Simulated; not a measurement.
# Predicting a coupling of Cr (Chromium) from a short series in isotropic strain

One exchange coupling of Cr (Chromium) was computed for several values of isotropic strain. Fit a simple law to all rows but one, and predict the row left out.

Method: PBEsol; plane-wave spin-polarised DFT, collinear, PAW, exchange couplings from one run's states; PAW set soft_1.

### 1. The structure

The structure is cubic, space group Im-3m (No. 229). The conventional cell has a = 2.884 Å, b = 2.884 Å, c = 2.884 Å, α = 90.00°, β = 90.00°, γ = 90.00°. Cr has 8 Cr at 2.50 Å nearest.

### 2. The reference run

input.yaml reads:

```yaml
crystal:
  lattice:
    - [-2.8839, 2.8839, 2.8839]
    - [0.0, 0.0, 2.8839]
    - [0.0, 2.8839, 0.0]
  atoms:
    - { symbol: Cr, position: [0.0, 0.0, 0.0], spin: 0.9 }
    - { symbol: Cr, position: [0.5, 0.0, 0.0], spin: -0.9 }
magnetization:
  spin_polarized: true
kpoints:
  mp_grid: { grid: [10, 20, 20] }
  band_path:
    path:
      - [0.0, 0.0, 0.0]
      - [0.5, 0.0, 0.5]
      - [0.0, 0.0, 0.5]
      - [0.0, 0.0, 0.0]
      - [0.5, 0.5, 0.5]
      - [0.5, 0.0, 0.5]
      - [0.5, 0.5, 0.5]
    npoints: 11
hamiltonian:
  xc: pbesol
  pseudopotentials: { kind: paw, paw: { folder: soft_1 }, xc_functional: pbe }
scf:
  occupations: { method: fermi_dirac, width: 0.1 }
  lower_state_search: "off"
output:
  write_bands: true
  eigenstates:
    nscf_kmesh: { grid: [10, 20, 20] }
    top_band: c28
    exchange_couplings: { magnetic: [{ species: Cr }] }
checkpoint:
  read: ground.run
```

Launch:

```console
$ dft run input.yaml --threads 4 --pin off --max-ram 8192MiB --backend cpu --events-out ev --progress --plain --runs-dir out
```

Numbers of over 12 decimals in the logs are rounded to 6 here.

Output:

```text
[...]
k-point 0 ↑: bands = [... 10 lower, 14.3465, 17.5993, 17.5993, 17.5993, 19.6327, 19.6327, 20.9885, 20.9885, ... 1 higher]
  k-point 1 ↑: bands = [... 10 lower, 14.4050, 17.5595, 17.5911, 17.6660, 19.5864, 19.6356, 20.8001, 20.8459, ... 1 higher]
  k-point 2 ↑: bands = [... 10 lower, 14.5796, 17.4453, 17.5564, 17.8578, 19.4719, 19.6453, 20.3103, 20.4538, ... 1 higher]
  k-point 145 ↓: bands = [... 10 lower, 15.9547, 16.5518, 16.5518, 16.5518, 19.5871, 19.5871, 20.4072, 20.4072, ... 1 higher]
[key lines of the parts left out:]
SCF converged after 2 iterations
Magnetization: -0.0000 μB (14.0000 up, 14.0000 down)
Free energy (F): -6698.339646 eV
Fermi energy:    18.439369 eV
```

It took 5.3 min on 4 threads of Arm Neoverse V2, shared host; peak memory 1.4 GiB.

The state is antiferromagnetic, the couplings are taken by the formula for constrained moments, and E = −Σ J_ij e_i·e_j over ordered pairs of unit vectors. The series follows the Cr–Cr pairs at 2.50 Å that are the strongest in this run. The other runs scale the cell and the atoms with it by 1 + ε, without relaxing, and converge the same order anew.

### 3. The series

| strain ε (%) | J (meV) | mean-field temperature (K) | largest moment (μB) | cheapest rotation on the mesh | gap |
| --- | --- | --- | --- | --- | --- |
| -1 | -10.97 | 542 | 0.64 | not negative | none |
| 0 | -21.92 | 1057 | 0.93 | not negative | none |
| +1 | -32.06 | 1528 | 1.17 | not negative | none |
| +2 | ? | ? | ? | ? | ? |
| +4 | -56.21 | 2692 | 1.77 | not negative | none |

Not in the table, since the run failed, left the order or spin state, lacked empty bands or strained the cell another way: isotropic strain -2 % and isotropic strain -4 %. The cheapest rotation is the lowest energy of a small turn of the moments; a negative one marks a state that is not the lowest by its couplings. Wanted: J at strain ε = +2 %.

### 4. The fit

J is a net of several terms, and no law is assured; as a first guess try a power of the distance, |J| ∝ d^(−n), a straight line of ln|J| against ln(1 + ε): ln|J| = a + b ln(1 + ε), with n = −b.

| x = ln(1 + ε) | y = ln\|J\| | x − x̄ | y − ȳ | fit |
| --- | --- | --- | --- | --- |
| -0.01005 | 2.395 | -0.0198 | -0.850 | 2.638 |
| 0 | 3.087 | -0.00978 | -0.157 | 2.945 |
| 0.009950 | 3.468 | 1.7e-4 | 0.223 | 3.250 |
| 0.03922 | 4.029 | 0.0294 | 0.784 | 4.146 |

With x̄ = 0.009780 and ȳ = 3.245, least squares gives b = Σ(x − x̄)(y − ȳ)/Σ(x − x̄)² = 30.62 and a = ȳ − b x̄ = 2.945. At x = 0.01980 the line gives y = 3.552, so J = -34.9 meV.

### 5. Results

* J predicted by the fit: -34.9 meV
* J of the withheld run: -41.4 meV
* mean-field temperature of the withheld run: 1963 K
* largest moment of the withheld run: 1.38 μB
* its cheapest rotation and gap: not negative, none

The fit predicts -34.9 meV, and the withheld run gave -41.4 meV: a miss of 16 %. The line holds the rows used within 28 % of J, so this law does not describe the series. No exponent is read from so poor a fit.

What this leaves open: Computed site moments are counted inside spheres whose size follows the cell. Atoms were strained with the cell and not relaxed. Temperatures are mean-field values for classical spins, which lie above the model's own transition. Against total energies, removing the moments altogether costs 8.2 meV a magnetic atom in free energy at this smearing and 12 meV at zero width, no more than the order of the 137 meV that disordering costs in the model, so a model of fixed moments is doubtful. The cell is a database entry; whether it is the phase that this substance takes at low temperature was not checked, so the results belong to this structure alone. The program's own search for lower states was off in the run that this rests on.

[Logs and program files are shortened in this print: banners, set-up blocks, solver, clock and traceback lines can be left out without a mark of their own.]

[Logs are printed without paths, hosts, clocks, repeated set-up lines and the standing remarks that a program may print on its own settings, such as how far it seeks lower states.]

[Hosts, paths, dates, database ids (printed as entryN), source tags and the programs' standing remarks are cut or masked in the printed files.]

[Where a cell is said to come from a database of computed structures, the database is the Materials Project.]
